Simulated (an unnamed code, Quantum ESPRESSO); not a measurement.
# H (I4/mmm): phonons by linear response

How does H (I4/mmm) vibrate, and is this structure a minimum?

Method: DFT LDA, scalar-relativistic, plane waves, GBRV ultrasoft pseudopotentials, in Quantum ESPRESSO 7.5.

### 1. The structure

It takes space group I4/mmm (No. 139, tetragonal). The conventional cell has a = 3.383 Å, b = 3.383 Å, c = 4.117 Å, α = 90.00°, β = 90.00°, γ = 90.00°. Nearest to H lie 1 H at 0.74 Å.

### 2. A probe with smearing

A cheap run with smearing and empty bands tells whether the crystal has a gap, which decides between fixed occupations and smearing later on.

probe.in

```
&control
   calculation = 'scf'
   prefix = 'x'
   outdir = './tmp'
   pseudo_dir = './pseudo'
   tprnfor = .true.
   tstress = .true.
   verbosity = 'high'
/
&system
   ibrav = 0
   nat = 2
   ntyp = 1
   ecutwfc = 40.0
   ecutrho = 240.0
   occupations = 'smearing'
   smearing = 'gaussian'
   degauss = 0.01
/
&electrons
   conv_thr = 1.0d-07
   mixing_beta = 0.7
   electron_maxstep = 100
/
ATOMIC_SPECIES
 H       1.0080  H.upf
CELL_PARAMETERS angstrom
    -1.691534470    1.691534470    2.058473990
     1.691534470   -1.691534470    2.058473990
     1.691534470    1.691534470   -2.058473990
ATOMIC_POSITIONS crystal
 H      0.909862290   0.909862290   0.000000000
 H      0.090137710   0.090137710   0.000000000
K_POINTS automatic
 8 8 8 0 0 0
```

Run with:

```sh
$ OMP_NUM_THREADS=1 mpirun -n 2 pw.x -nk 2 -in probe.in > probe.out
```

Log:

```text
[banners, grids, parts of the stress and lines that vanish by symmetry left out]
Program PWSCF v.7.5
     Message from routine setup:
     using ibrav=0 with symmetry is DISCOURAGED, use correct ibrav instead
[...]
kinetic-energy cutoff     =      40.0000  Ry
     charge density cutoff     =     240.0000  Ry
     scf convergence threshold =      1.0E-07
[...]
Exchange-correlation=  SLA  PZ   NOGX NOGC
                           (   1   1   0   0   0   0   0)
[...]
16 Sym. Ops., with inversion, found
[...]
(     0          1          0      )
                  (     0          0          1      )
[...]
( -0.0000000  1.0000000 -0.0000000 )
                  ( -0.0000000 -0.0000000  1.0000000 )
[...]
(     1          0          0      )
                  (    -1         -1         -1      )
[...]
( -0.0000000  0.0000000 -1.0000000 )
[...]
(    -1         -1         -1      )
                  (     0          1          0      )
[...]
( -1.0000000 -0.0000000  0.0000000 )
                  (  0.0000000  0.0000000 -1.0000000 )
[...]
number of k points=    59  Gaussian smearing, width (Ry)=  0.0100
[...]
End of self-consistent calculation
[...]
the Fermi energy is    -4.5700 ev
!    total energy              =      -2.27747985 Ry
[...]
convergence has been achieved in   4 iterations
[...]
atom    1 type  1   force =    -0.00000000   -0.00000000   -0.05449071
     atom    2 type  1   force =     0.00000000    0.00000000    0.05449071
[...]
Total force =     0.077062     Total SCF correction =     0.000042
[...]
total   stress  (Ry/bohr**3)                   (kbar)     P=       16.67
[...]
XML data file, charge density, pseudopotentials, collected wavefunctions

   JOB DONE.
```

It took 1.9 s on 2 MPI ranks of Arm Neoverse N1, shared host.

Numbers from this step:

| Quantity | Value |
| --- | --- |
| volume per atom | 11.78 Å³ |
| pressure | 1.667 GPa |
| gap on the k-mesh | 8.297 eV |

A gap of 8.3 eV opens on this mesh, so the crystal is taken as an insulator; the start stands at 1.7 GPa.

### 3. Relaxation

The harmonic expansion starts where the forces on the atoms vanish, and stress shifts the frequencies, so cell and atoms are relaxed with tight thresholds.

relax.in

```
&control
   calculation = 'vc-relax'
   prefix = 'x'
   outdir = './tmp'
   pseudo_dir = './pseudo'
   tprnfor = .true.
   tstress = .true.
   forc_conv_thr = 2.0d-05
   etot_conv_thr = 1.0d-07
   nstep = 40
/
&system
   ibrav = 0
   nat = 2
   ntyp = 1
   ecutwfc = 40.0
   ecutrho = 240.0
   occupations = 'fixed'
   nbnd = 3
/
&electrons
   conv_thr = 1.0d-11
   mixing_beta = 0.7
   electron_maxstep = 100
/
&ions
/
&cell
   press_conv_thr = 0.1
/
ATOMIC_SPECIES
 H       1.0080  H.upf
CELL_PARAMETERS angstrom
    -1.691534470    1.691534470    2.058473990
     1.691534470   -1.691534470    2.058473990
     1.691534470    1.691534470   -2.058473990
ATOMIC_POSITIONS crystal
 H      0.909862290   0.909862290   0.000000000
 H      0.090137710   0.090137710   0.000000000
K_POINTS automatic
 8 8 8 0 0 0
```

Run with:

```sh
$ OMP_NUM_THREADS=1 mpirun -n 2 pw.x -nk 2 -in relax.in > relax.out
```

Log:

```text
[banners, grids, parts of the stress and lines that vanish by symmetry left out]
[banner, memory and clock lines left out]
Program PWSCF v.7.5

[...]
kinetic-energy cutoff     =      40.0000  Ry
     charge density cutoff     =     240.0000  Ry
     scf convergence threshold =      1.0E-11
[...]
energy convergence thresh.=      1.0E-07
     force convergence thresh. =      2.0E-05
     press convergence thresh. =      1.0E-01
     Exchange-correlation=  SLA  PZ   NOGX NOGC
                           (   1   1   0   0   0   0   0)
[...]
16 Sym. Ops., with inversion, found
[...]
number of k points=    59
[...]
End of self-consistent calculation
[...]
highest occupied, lowest unoccupied level (ev):    -7.8352    0.4615
!    total energy              =      -2.27747986 Ry
[...]
convergence has been achieved in   7 iterations
[...]
atom    1 type  1   force =     0.00000000    0.00000000   -0.05452919
     atom    2 type  1   force =    -0.00000000   -0.00000000    0.05452919
     Total force =     0.077116     Total SCF correction =     0.000000
[...]
total   stress  (Ry/bohr**3)                   (kbar)     P=       16.61
[...]
number of bfgs steps    =   0
[...]
CELL_PARAMETERS (angstrom)
[...]
ATOMIC_POSITIONS (crystal)
H                0.9028533109        0.9028533109       -0.0000000000
H                0.0971466891        0.0971466891       -0.0000000000
[...]
New effective cutoffs (rho, wfc):  239.10   40.09
[...]
End of self-consistent calculation
[...]
highest occupied, lowest unoccupied level (ev):    -7.4232    0.2057
!    total energy              =      -2.27847697 Ry
[...]
convergence has been achieved in   6 iterations
[...]
atom    1 type  1   force =    -0.00000000   -0.00000000    0.03161844
     atom    2 type  1   force =     0.00000000    0.00000000   -0.03161844
     Total force =     0.044715     Total SCF correction =     0.000000
[...]
total   stress  (Ry/bohr**3)                   (kbar)     P=      -22.32
[...]
number of bfgs steps    =   1
[...]
CELL_PARAMETERS (angstrom)
[...]
ATOMIC_POSITIONS (crystal)
H                0.9053781564        0.9053781564       -0.0000000000
H                0.0946218436        0.0946218436       -0.0000000000
[...]
New effective cutoffs (rho, wfc):  239.55   40.16
[...]
End of self-consistent calculation
[...]
highest occupied, lowest unoccupied level (ev):    -7.5636    0.3076
!    total energy              =      -2.27937772 Ry
[...]
convergence has been achieved in   5 iterations
[...]
atom    1 type  1   force =     0.00000000    0.00000000    0.00316375
     atom    2 type  1   force =    -0.00000000   -0.00000000   -0.00316375
     Total force =     0.004474     Total SCF correction =     0.000000
[...]
total   stress  (Ry/bohr**3)                   (kbar)     P=       -8.77
[...]
number of bfgs steps    =   2
[...]
CELL_PARAMETERS (angstrom)
[...]
ATOMIC_POSITIONS (crystal)
[...]
New effective cutoffs (rho, wfc):  240.25   40.28
[...]
End of self-consistent calculation
[...]
highest occupied, lowest unoccupied level (ev):    -7.5730    0.3263
!    total energy              =      -2.27942059 Ry
[...]
total   stress  (Ry/bohr**3)                   (kbar)     P=       -0.68
[...]
number of bfgs steps    =  23
[...]
highest occupied, lowest unoccupied level (ev):    -6.0210    1.0085
!    total energy              =      -2.28172733 Ry
[...]
convergence has been achieved in   4 iterations
[...]
Total force =     0.001402     Total SCF correction =     0.000000
[...]
total   stress  (Ry/bohr**3)                   (kbar)     P=       -0.53
[...]
number of bfgs steps    =  24
[...]
highest occupied, lowest unoccupied level (ev):    -6.0345    1.0055
!    total energy              =      -2.28172799 Ry
[...]
convergence has been achieved in   4 iterations
[...]
atom    1 type  1   force =    -0.00000000   -0.00000000    0.00059541
     atom    2 type  1   force =     0.00000000    0.00000000   -0.00059541
     Total force =     0.000842     Total SCF correction =     0.000000
[...]
total   stress  (Ry/bohr**3)                   (kbar)     P=       -0.38
[...]
number of bfgs steps    =  25
[...]
New effective cutoffs (rho, wfc):  344.05   57.88
[...]
highest occupied, lowest unoccupied level (ev):    -6.0351    1.0024
!    total energy              =      -2.28172840 Ry
[...]
convergence has been achieved in   4 iterations
[...]
atom    1 type  1   force =    -0.00000000    0.00000000    0.00008053
     atom    2 type  1   force =     0.00000000   -0.00000000   -0.00008053
     Total force =     0.000114     Total SCF correction =     0.000000
[...]
total   stress  (Ry/bohr**3)                   (kbar)     P=       -0.09
[...]
number of bfgs steps    =  26
[...]
CELL_PARAMETERS (angstrom)
[...]
ATOMIC_POSITIONS (crystal)
[...]
New effective cutoffs (rho, wfc):  343.95   57.86
[...]
End of self-consistent calculation
[...]
highest occupied, lowest unoccupied level (ev):    -6.0304    1.0025
!    total energy              =      -2.28172842 Ry
[...]
convergence has been achieved in   4 iterations
[...]
atom    1 type  1   force =    -0.00000000   -0.00000000    0.00000015
     atom    2 type  1   force =     0.00000000    0.00000000   -0.00000015
     Total force =     0.000000     Total SCF correction =     0.000000
[...]
total   stress  (Ry/bohr**3)                   (kbar)     P=       -0.01
[...]
bfgs converged in  28 scf cycles and  27 bfgs steps
[...]
End of BFGS Geometry Optimization
     Final enthalpy           =      -2.2817284233 Ry
     File ./tmp/x.bfgs deleted, as requested
[...]
CELL_PARAMETERS (angstrom)
[...]
ATOMIC_POSITIONS (crystal)
H                0.8988066283        0.8988066283        0.0000000000
H                0.1011933717        0.1011933717        0.0000000000
[...]
Final scf calculation at the relaxed structure.
[...]
kinetic-energy cutoff     =      40.0000  Ry
     charge density cutoff     =     240.0000  Ry
     scf convergence threshold =      4.0E-13
[...]
press convergence thresh. =      1.0E-01
     Exchange-correlation=  SLA  PZ   NOGX NOGC
                           (   1   1   0   0   0   0   0)
[...]
16 Sym. Ops., with inversion, found
[...]
number of k points=    59
[...]
c_bands:  1 eigenvalues not converged
[...]
End of self-consistent calculation
[...]
highest occupied, lowest unoccupied level (ev):    -6.0304    1.0026
!    total energy              =      -2.28172379 Ry
[...]
convergence has been achieved in   7 iterations
[...]
atom    1 type  1   force =     0.00000000    0.00000000   -0.00000945
     atom    2 type  1   force =    -0.00000000   -0.00000000    0.00000945
     Total force =     0.000013     Total SCF correction =     0.000000
[...]
total   stress  (Ry/bohr**3)                   (kbar)     P=       -0.02
[...]
XML data file, charge density, pseudopotentials, collected wavefunctions
```

It took 21 s on 2 MPI ranks; 41 s of CPU time.

Step by step (22 of 29):

```
step  energy less that of the first step (eV)  largest force (eV/Å)  volume (Å³)
   1                                   0.0000                1.4020        23.56
   2                                  -0.0136                0.8129        23.76
   4                                  -0.0264                0.0369        23.48
   5                                  -0.0273                0.1360        23.22
   6                                  -0.0286                0.2127        22.85
   8                                  -0.0336                0.3678        21.50
   9                                  -0.0379                0.4614        20.35
  10                                  -0.0435                0.5721        18.70
  12                                  -0.0520                0.5751        15.66
  13                                  -0.0569                0.1145        15.16
  14                                  -0.0572                0.0050        15.30
  16                                  -0.0572                0.0158        15.28
  17                                  -0.0572                0.0213        15.27
  18                                  -0.0573                0.0273        15.25
  20                                  -0.0574                0.0395        15.22
  21                                  -0.0574                0.0454        15.20
  22                                  -0.0575                0.0497        15.18
  24                                  -0.0578                0.0379        15.18
  25                                  -0.0578                0.0255        15.23
  26                                  -0.0578                0.0153        15.26
  28                                  -0.0578                0.0000        15.28
  29                                  -0.0577                0.0002        15.28
```

```
     cell as run  before   after   change
           a (Å)   3.156   2.772  -12.2 %
           b (Å)   3.156   2.772  -12.2 %
           c (Å)   3.156   2.772  -12.2 %
           α (°)  115.18  119.03   +3.3 %
           β (°)  115.18  119.03   +3.3 %
           γ (°)   98.58   91.68   -7.0 %
volume (Å³/atom)   11.78    7.64  -35.2 %
```

The atoms that moved most (Å, as changes of fractional coordinates times the final cell):

```
atom     dx     dy      dz  length
  H1  0.000  0.000  -0.043   0.043
  H2  0.000  0.000   0.043   0.043
```

Final coordinates:

```
CELL_PARAMETERS angstrom
-1.40629 1.40629 1.93133
1.40629 -1.40629 1.93133
1.40629 1.40629 -1.93133
ATOMIC_POSITIONS crystal
H 0.89881 0.89881 0.00000
H 0.10119 0.10119 0.00000
```

The last row of the table of steps is pw.x's closing run on a basis chosen anew for the final cell, so its energy can jump.

This step gave:

```yaml
volume_per_atom: 7.639 Å³
pressure: -0.002 GPa
gap_on_the_k_mesh: 7.033 eV
```

The volume changes by -35.2 % from the cell with which this run began.

### 4. Ground state

The response is built on this ground state, so it is converged far tighter than an energy would need. With a gap, occupations are fixed, which also allows the response to an electric field.

scf.in

```
&control
   calculation = 'scf'
   prefix = 'x'
   outdir = './tmp'
   pseudo_dir = './pseudo'
   tprnfor = .true.
   tstress = .true.
/
&system
   ibrav = 0
   nat = 2
   ntyp = 1
   ecutwfc = 40.0
   ecutrho = 240.0
   occupations = 'fixed'
   nbnd = 3
/
&electrons
   conv_thr = 1.0d-12
   mixing_beta = 0.7
   electron_maxstep = 100
/
ATOMIC_SPECIES
 H       1.0080  H.upf
CELL_PARAMETERS angstrom
    -1.406294471    1.406294471    1.931326024
     1.406294471   -1.406294471    1.931326024
     1.406294471    1.406294471   -1.931326024
ATOMIC_POSITIONS crystal
 H      0.898806628   0.898806628   0.000000000
 H      0.101193372   0.101193372   0.000000000
K_POINTS automatic
 8 8 8 0 0 0
```

Run with:

```sh
$ OMP_NUM_THREADS=1 mpirun -n 2 pw.x -nk 2 -in scf.in > scf.out
```

Log:

```text
[banners, grids, parts of the stress and lines that vanish by symmetry left out]
[banner, memory and clock lines left out]
Program PWSCF v.7.5

[...]
kinetic-energy cutoff     =      40.0000  Ry
     charge density cutoff     =     240.0000  Ry
     scf convergence threshold =      1.0E-12
[...]
Exchange-correlation=  SLA  PZ   NOGX NOGC
                           (   1   1   0   0   0   0   0)
[...]
16 Sym. Ops., with inversion, found
[...]
number of k points=    59
[...]
End of self-consistent calculation
[...]
highest occupied, lowest unoccupied level (ev):    -6.0304    1.0026
!    total energy              =      -2.28172379 Ry
[...]
convergence has been achieved in   7 iterations
[...]
atom    1 type  1   force =    -0.00000000    0.00000000   -0.00000947
     atom    2 type  1   force =     0.00000000   -0.00000000    0.00000947
     Total force =     0.000013     Total SCF correction =     0.000000
[...]
total   stress  (Ry/bohr**3)                   (kbar)     P=       -0.02
[...]
XML data file, charge density, pseudopotentials, collected wavefunctions
```

It took 1.7 s on 2 MPI ranks.

The cell stands at -0.002 GPa, close enough for phonons.

(Continued in part 2 of 4.)

[Host names and launcher messages were left out of these logs when they were recorded.]

[Logs are printed without paths, hosts, clocks, repeated set-up lines and the standing remarks that a program may print on its own settings, such as how far it seeks lower states.]

[Hosts, paths, dates, database ids (printed as entryN), source tags and the programs' standing remarks are cut or masked in the printed files.]
